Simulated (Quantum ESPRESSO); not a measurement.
**H (I4/mmm): potentials for phonons**

Wanted: the same phonon run on H (I4/mmm) at several levels.

Main program and level: Quantum ESPRESSO 7.5; DFT LDA, scalar-relativistic, plane waves, PseudoDojo norm-conserving pseudopotentials.

**1. Set-up**

It takes space group I4/mmm (No. 139, tetragonal). The conventional cell has a = 3.383 Å, b = 3.383 Å, c = 4.117 Å, α = 90.00°, β = 90.00°, γ = 90.00°. Nearest to H lie 1 H at 0.74 Å.

**2. A probe with smearing**

A cheap run with smearing and empty bands tells whether the crystal has a gap, which decides between fixed occupations and smearing later on.

File probe.in:

```
&control
   calculation = 'scf'
   prefix = 'x'
   outdir = './tmp'
   pseudo_dir = './pseudo'
   tprnfor = .true.
   tstress = .true.
   verbosity = 'high'
/
&system
   ibrav = 0
   nat = 2
   ntyp = 1
   ecutwfc = 74.0
   occupations = 'smearing'
   smearing = 'gaussian'
   degauss = 0.01
/
&electrons
   conv_thr = 1.0d-07
   mixing_beta = 0.7
   electron_maxstep = 100
/
ATOMIC_SPECIES
 H       1.0080  H.upf
CELL_PARAMETERS angstrom
    -1.691534470    1.691534470    2.058473990
     1.691534470   -1.691534470    2.058473990
     1.691534470    1.691534470   -2.058473990
ATOMIC_POSITIONS crystal
 H      0.909862290   0.909862290   0.000000000
 H      0.090137710   0.090137710   0.000000000
K_POINTS automatic
 8 8 8 0 0 0
```

Started as:

```console
> OMP_NUM_THREADS=1 mpirun -n 4 pw.x -nk 4 -in probe.in > probe.out
```

The log of the run:

```text
[banners, grids, parts of the stress and lines that vanish by symmetry left out]
Program PWSCF v.7.5
     Message from routine setup:
     using ibrav=0 with symmetry is DISCOURAGED, use correct ibrav instead
[...]
kinetic-energy cutoff     =      74.0000  Ry
     charge density cutoff     =     296.0000  Ry
     scf convergence threshold =      1.0E-07
[...]
Exchange-correlation= SLA  PW   NOGX NOGC
                           (   1   4   0   0   0   0   0)
[...]
16 Sym. Ops., with inversion, found
[...]
(     0          1          0      )
                  (     0          0          1      )
[...]
( -0.0000000  1.0000000 -0.0000000 )
                  ( -0.0000000 -0.0000000  1.0000000 )
[...]
(     1          0          0      )
                  (    -1         -1         -1      )
[...]
( -0.0000000  0.0000000 -1.0000000 )
[...]
(    -1         -1         -1      )
                  (     0          1          0      )
[...]
( -1.0000000 -0.0000000  0.0000000 )
                  (  0.0000000  0.0000000 -1.0000000 )
[...]
number of k points=    59  Gaussian smearing, width (Ry)=  0.0100
[...]
End of self-consistent calculation
[...]
the Fermi energy is    -4.5565 ev
!    total energy              =      -2.28029613 Ry
[...]
convergence has been achieved in   4 iterations
[...]
atom    1 type  1   force =     0.00000000   -0.00000000   -0.03566148
     atom    2 type  1   force =    -0.00000000    0.00000000    0.03566148
[...]
Total force =     0.050433     Total SCF correction =     0.000072
[...]
total   stress  (Ry/bohr**3)                   (kbar)     P=        8.33
[...]
XML data file, charge density, pseudopotentials, collected wavefunctions

   JOB DONE.
```

Elapsed: 2.8 s, on 4 MPI ranks of Arm Neoverse N1, shared host; 11 s of CPU time.

This step gave:

```
volume per atom   : 11.78 Å³
pressure          : 0.8333 GPa
gap on the k-mesh : 8.312 eV
```

A gap of 8.3 eV opens on this mesh, so the crystal is taken as an insulator; the start stands at 0.83 GPa.

**3. Relaxation**

The relaxation runs at a cutoff a fifth above that of the response, since stress converges more slowly with the basis than frequencies do. Forces and stress are brought to rest with tight thresholds.

File relax.in:

```
&control
   calculation = 'vc-relax'
   prefix = 'x'
   outdir = './tmp'
   pseudo_dir = './pseudo'
   tprnfor = .true.
   tstress = .true.
   forc_conv_thr = 2.0d-05
   etot_conv_thr = 1.0d-07
   nstep = 40
/
&system
   ibrav = 0
   nat = 2
   ntyp = 1
   ecutwfc = 89
   occupations = 'fixed'
   nbnd = 3
/
&electrons
   conv_thr = 1.0d-11
   mixing_beta = 0.7
   electron_maxstep = 100
/
&ions
/
&cell
   press_conv_thr = 0.2
/
ATOMIC_SPECIES
 H       1.0080  H.upf
CELL_PARAMETERS angstrom
    -1.691534470    1.691534470    2.058473990
     1.691534470   -1.691534470    2.058473990
     1.691534470    1.691534470   -2.058473990
ATOMIC_POSITIONS crystal
 H      0.909862290   0.909862290   0.000000000
 H      0.090137710   0.090137710   0.000000000
K_POINTS automatic
 10 10 10 0 0 0
```

Started as:

```console
> OMP_NUM_THREADS=1 mpirun -n 4 pw.x -nk 4 -in relax.in > relax.out
```

The log of the run:

```text
[banners, grids, parts of the stress and lines that vanish by symmetry left out]
[banner, memory and clock lines left out]
Program PWSCF v.7.5

[...]
kinetic-energy cutoff     =      89.0000  Ry
     charge density cutoff     =     356.0000  Ry
     scf convergence threshold =      1.0E-11
[...]
energy convergence thresh.=      1.0E-07
     force convergence thresh. =      2.0E-05
     press convergence thresh. =      2.0E-01
     Exchange-correlation= SLA  PW   NOGX NOGC
                           (   1   4   0   0   0   0   0)
[...]
16 Sym. Ops., with inversion, found
[...]
number of k points=   102
[...]
End of self-consistent calculation
[...]
highest occupied, lowest unoccupied level (ev):    -7.8360    0.4749
!    total energy              =      -2.28031618 Ry
[...]
convergence has been achieved in   6 iterations
[...]
atom    1 type  1   force =     0.00000000    0.00000000   -0.03571232
     atom    2 type  1   force =    -0.00000000   -0.00000000    0.03571232
     Total force =     0.050505     Total SCF correction =     0.000000
[...]
total   stress  (Ry/bohr**3)                   (kbar)     P=        8.49
[...]
number of bfgs steps    =   0
[...]
CELL_PARAMETERS (angstrom)
[...]
ATOMIC_POSITIONS (crystal)
H                0.9052719610        0.9052719610       -0.0000000000
H                0.0947280390        0.0947280390       -0.0000000000
[...]
New effective cutoffs (rho, wfc):  355.34   89.21
[...]
End of self-consistent calculation
[...]
highest occupied, lowest unoccupied level (ev):    -7.5588    0.3096
!    total energy              =      -2.28089199 Ry
[...]
convergence has been achieved in   5 iterations
[...]
atom    1 type  1   force =     0.00000000    0.00000000    0.01842717
     atom    2 type  1   force =    -0.00000000   -0.00000000   -0.01842717
     Total force =     0.026060     Total SCF correction =     0.000001
[...]
total   stress  (Ry/bohr**3)                   (kbar)     P=      -15.72
[...]
number of bfgs steps    =   1
[...]
CELL_PARAMETERS (angstrom)
[...]
ATOMIC_POSITIONS (crystal)
H                0.9067753191        0.9067753191       -0.0000000000
H                0.0932246809        0.0932246809       -0.0000000000
[...]
New effective cutoffs (rho, wfc):  356.07   89.37
[...]
End of self-consistent calculation
[...]
highest occupied, lowest unoccupied level (ev):    -7.6429    0.3718
!    total energy              =      -2.28121311 Ry
[...]
convergence has been achieved in   5 iterations
[...]
atom    1 type  1   force =    -0.00000000   -0.00000000    0.00103032
     atom    2 type  1   force =     0.00000000    0.00000000   -0.00103032
     Total force =     0.001457     Total SCF correction =     0.000000
[...]
total   stress  (Ry/bohr**3)                   (kbar)     P=       -7.67
[...]
number of bfgs steps    =   2
[...]
CELL_PARAMETERS (angstrom)
[...]
ATOMIC_POSITIONS (crystal)
[...]
New effective cutoffs (rho, wfc):  357.12   89.63
[...]
End of self-consistent calculation
[...]
highest occupied, lowest unoccupied level (ev):    -7.6425    0.3841
!    total energy              =      -2.28124667 Ry
[...]
Total force =     0.001236     Total SCF correction =     0.000000
[...]
total   stress  (Ry/bohr**3)                   (kbar)     P=       -0.57
[...]
number of bfgs steps    =  26
[...]
highest occupied, lowest unoccupied level (ev):    -6.1150    1.0681
!    total energy              =      -2.28353251 Ry
[...]
convergence has been achieved in   4 iterations
[...]
atom    1 type  1   force =    -0.00000000   -0.00000000    0.00067676
     atom    2 type  1   force =     0.00000000    0.00000000   -0.00067676
     Total force =     0.000957     Total SCF correction =     0.000000
[...]
total   stress  (Ry/bohr**3)                   (kbar)     P=       -0.47
[...]
number of bfgs steps    =  27
[...]
highest occupied, lowest unoccupied level (ev):    -6.1125    1.0676
!    total energy              =      -2.28353286 Ry
[...]
convergence has been achieved in   4 iterations
[...]
atom    1 type  1   force =    -0.00000000   -0.00000000    0.00034226
     atom    2 type  1   force =     0.00000000    0.00000000   -0.00034226
     Total force =     0.000484     Total SCF correction =     0.000000
[...]
total   stress  (Ry/bohr**3)                   (kbar)     P=       -0.24
[...]
number of bfgs steps    =  28
[...]
New effective cutoffs (rho, wfc):  511.13  128.70
[...]
highest occupied, lowest unoccupied level (ev):    -6.1093    1.0675
!    total energy              =      -2.28353298 Ry
[...]
convergence has been achieved in   4 iterations
[...]
Total force =     0.000000     Total SCF correction =     0.000000
[...]
total   stress  (Ry/bohr**3)                   (kbar)     P=       -0.00
[...]
number of bfgs steps    =  29
[...]
small trust_radius: resetting bfgs history
[...]
CELL_PARAMETERS (angstrom)
[...]
ATOMIC_POSITIONS (crystal)
[...]
New effective cutoffs (rho, wfc):  511.13  128.70
[...]
End of self-consistent calculation
[...]
highest occupied, lowest unoccupied level (ev):    -6.1093    1.0675
!    total energy              =      -2.28353298 Ry
[...]
convergence has been achieved in   1 iterations
[...]
Total force =     0.000000     Total SCF correction =     0.000000
[...]
total   stress  (Ry/bohr**3)                   (kbar)     P=       -0.00
[...]
bfgs converged in  31 scf cycles and  30 bfgs steps
[...]
End of BFGS Geometry Optimization
     Final enthalpy           =      -2.2835329758 Ry
     File ./tmp/x.bfgs deleted, as requested
[...]
CELL_PARAMETERS (angstrom)
[...]
ATOMIC_POSITIONS (crystal)
H                0.9000821831        0.9000821831       -0.0000000000
H                0.0999178169        0.0999178169       -0.0000000000
[...]
Final scf calculation at the relaxed structure.
[...]
kinetic-energy cutoff     =      89.0000  Ry
     charge density cutoff     =     356.0000  Ry
     scf convergence threshold =      1.0E-13
[...]
press convergence thresh. =      2.0E-01
     Exchange-correlation= SLA  PW   NOGX NOGC
                           (   1   4   0   0   0   0   0)
[...]
16 Sym. Ops., with inversion, found
[...]
number of k points=   102
[...]
c_bands:  1 eigenvalues not converged
[...]
End of self-consistent calculation
[...]
highest occupied, lowest unoccupied level (ev):    -6.1091    1.0676
!    total energy              =      -2.28351357 Ry
[...]
convergence has been achieved in   7 iterations
[...]
atom    1 type  1   force =     0.00000000    0.00000000   -0.00001674
     atom    2 type  1   force =    -0.00000000   -0.00000000    0.00001674
     Total force =     0.000024     Total SCF correction =     0.000000
[...]
total   stress  (Ry/bohr**3)                   (kbar)     P=        0.08
[...]
XML data file, charge density, pseudopotentials, collected wavefunctions
```

Elapsed: 67 s, on 4 MPI ranks.

Step by step (22 of 32):

| step | energy less that of the first step (eV) | largest force (eV/Å) | pressure (GPa) | volume (Å³) |
| --- | --- | --- | --- | --- |
| 1 | 0.0000 | 0.9182 | 0.85 | 23.56 |
| 2 | -0.0078 | 0.4738 | -1.57 | 23.66 |
| 4 | -0.0127 | 0.0373 | -0.66 | 23.44 |
| 5 | -0.0133 | 0.0809 | -0.58 | 23.28 |
| 7 | -0.0155 | 0.1651 | -0.43 | 22.73 |
| 8 | -0.0174 | 0.2161 | -0.34 | 22.24 |
| 10 | -0.0243 | 0.3598 | -0.01 | 20.49 |
| 11 | -0.0296 | 0.4672 | 0.33 | 19.00 |
| 13 | -0.0373 | 0.6066 | 1.43 | 15.67 |
| 14 | -0.0401 | 0.4398 | 1.17 | 15.29 |
| 16 | -0.0432 | 0.0102 | 0.00 | 15.25 |
| 17 | -0.0432 | 0.0182 | -0.02 | 15.25 |
| 19 | -0.0432 | 0.0282 | -0.05 | 15.24 |
| 20 | -0.0433 | 0.0330 | -0.06 | 15.23 |
| 22 | -0.0433 | 0.0432 | -0.08 | 15.22 |
| 23 | -0.0434 | 0.0481 | -0.10 | 15.21 |
| 25 | -0.0436 | 0.0510 | -0.11 | 15.20 |
| 26 | -0.0437 | 0.0396 | -0.09 | 15.20 |
| 28 | -0.0438 | 0.0174 | -0.05 | 15.24 |
| 29 | -0.0438 | 0.0088 | -0.02 | 15.24 |
| 31 | -0.0438 | 0.0000 | 0.00 | 15.24 |
| 32 | -0.0435 | 0.0004 | 0.01 | 15.24 |

| cell as run | before | after | change |
| --- | --- | --- | --- |
| a (Å) | 3.156 | 2.769 | -12.3 % |
| b (Å) | 3.156 | 2.769 | -12.3 % |
| c (Å) | 3.156 | 2.769 | -12.3 % |
| α (°) | 115.18 | 118.95 | +3.3 % |
| β (°) | 115.18 | 118.95 | +3.3 % |
| γ (°) | 98.58 | 91.82 | -6.9 % |
| volume (Å³/atom) | 11.78 | 7.62 | -35.3 % |

The atoms that moved most (Å, as changes of fractional coordinates times the final cell):

| atom | dx | dy | dz | length |
| --- | --- | --- | --- | --- |
| H1 | 0.000 | 0.000 | -0.038 | 0.038 |
| H2 | 0.000 | 0.000 | 0.038 | 0.038 |

The relaxed structure:

```cif
data_structure
_symmetry_space_group_name_H-M 'P 1'
_symmetry_Int_Tables_number 1
_cell_length_a 2.7691
_cell_length_b 2.7691
_cell_length_c 2.7691
_cell_angle_alpha 118.955
_cell_angle_beta 118.955
_cell_angle_gamma 91.820
_cell_volume 15.24
loop_
_atom_site_label
_atom_site_type_symbol
_atom_site_fract_x
_atom_site_fract_y
_atom_site_fract_z
_atom_site_occupancy
H1 H 0.90008 0.90008 0.00000 1
H2 H 0.09992 0.09992 0.00000 1
```

The last row of the table of steps is pw.x's closing run on a basis chosen anew for the final cell, so its energy can jump.

Read from the output:

- volume per atom: 7.622 Å³
- pressure: 0.008667 GPa
- gap on the k-mesh: 7.177 eV

The volume changes by -35.3 % from the cell with which this run began.

**4. Ground state**

The response is built on this ground state, so it is converged far tighter than an energy would need. With a gap, occupations are fixed, which also allows the response to an electric field.

File scf.in:

```
&control
   calculation = 'scf'
   prefix = 'x'
   outdir = './tmp'
   pseudo_dir = './pseudo'
   tprnfor = .true.
   tstress = .true.
/
&system
   ibrav = 0
   nat = 2
   ntyp = 1
   ecutwfc = 74.0
   occupations = 'fixed'
   nbnd = 3
/
&electrons
   conv_thr = 1.0d-12
   mixing_beta = 0.7
   electron_maxstep = 100
/
ATOMIC_SPECIES
 H       1.0080  H.upf
CELL_PARAMETERS angstrom
    -1.406383221    1.406383221    1.926732985
     1.406383221   -1.406383221    1.926732985
     1.406383221    1.406383221   -1.926732985
ATOMIC_POSITIONS crystal
 H      0.900082183   0.900082183   0.000000000
 H      0.099917817   0.099917817   0.000000000
K_POINTS automatic
 12 12 12 0 0 0
```

Started as:

```console
> OMP_NUM_THREADS=1 mpirun -n 4 pw.x -nk 4 -in scf.in > scf.out
```

The log of the run:

```text
[banners, grids, parts of the stress and lines that vanish by symmetry left out]
[banner, memory and clock lines left out]
Program PWSCF v.7.5

[...]
kinetic-energy cutoff     =      74.0000  Ry
     charge density cutoff     =     296.0000  Ry
     scf convergence threshold =      1.0E-12
[...]
Exchange-correlation= SLA  PW   NOGX NOGC
                           (   1   4   0   0   0   0   0)
[...]
16 Sym. Ops., with inversion, found
[...]
number of k points=   163
[...]
End of self-consistent calculation
[...]
highest occupied, lowest unoccupied level (ev):    -6.1090    1.0676
!    total energy              =      -2.28349379 Ry
[...]
convergence has been achieved in   7 iterations
[...]
atom    1 type  1   force =     0.00000000    0.00000000   -0.00002115
     atom    2 type  1   force =    -0.00000000   -0.00000000    0.00002115
     Total force =     0.000030     Total SCF correction =     0.000000
[...]
total   stress  (Ry/bohr**3)                   (kbar)     P=       -0.27
[...]
XML data file, charge density, pseudopotentials, collected wavefunctions
```

Run time: 3.7 s. Hardware: 4 MPI ranks; 14 s of CPU time.

Numbers from this step:

```yaml
pressure: -0.02667 GPa
```

The cell stands at -0.027 GPa, close enough for phonons.

[end of part 1 of 3]

[Host names and launcher messages were left out of these logs when they were recorded.]

[Logs are printed without paths, hosts, clocks, repeated set-up lines and the standing remarks that a program may print on its own settings, such as how far it seeks lower states.]

[Hosts, paths, dates, database ids (printed as entryN), source tags and the programs' standing remarks are cut or masked in the printed files.]
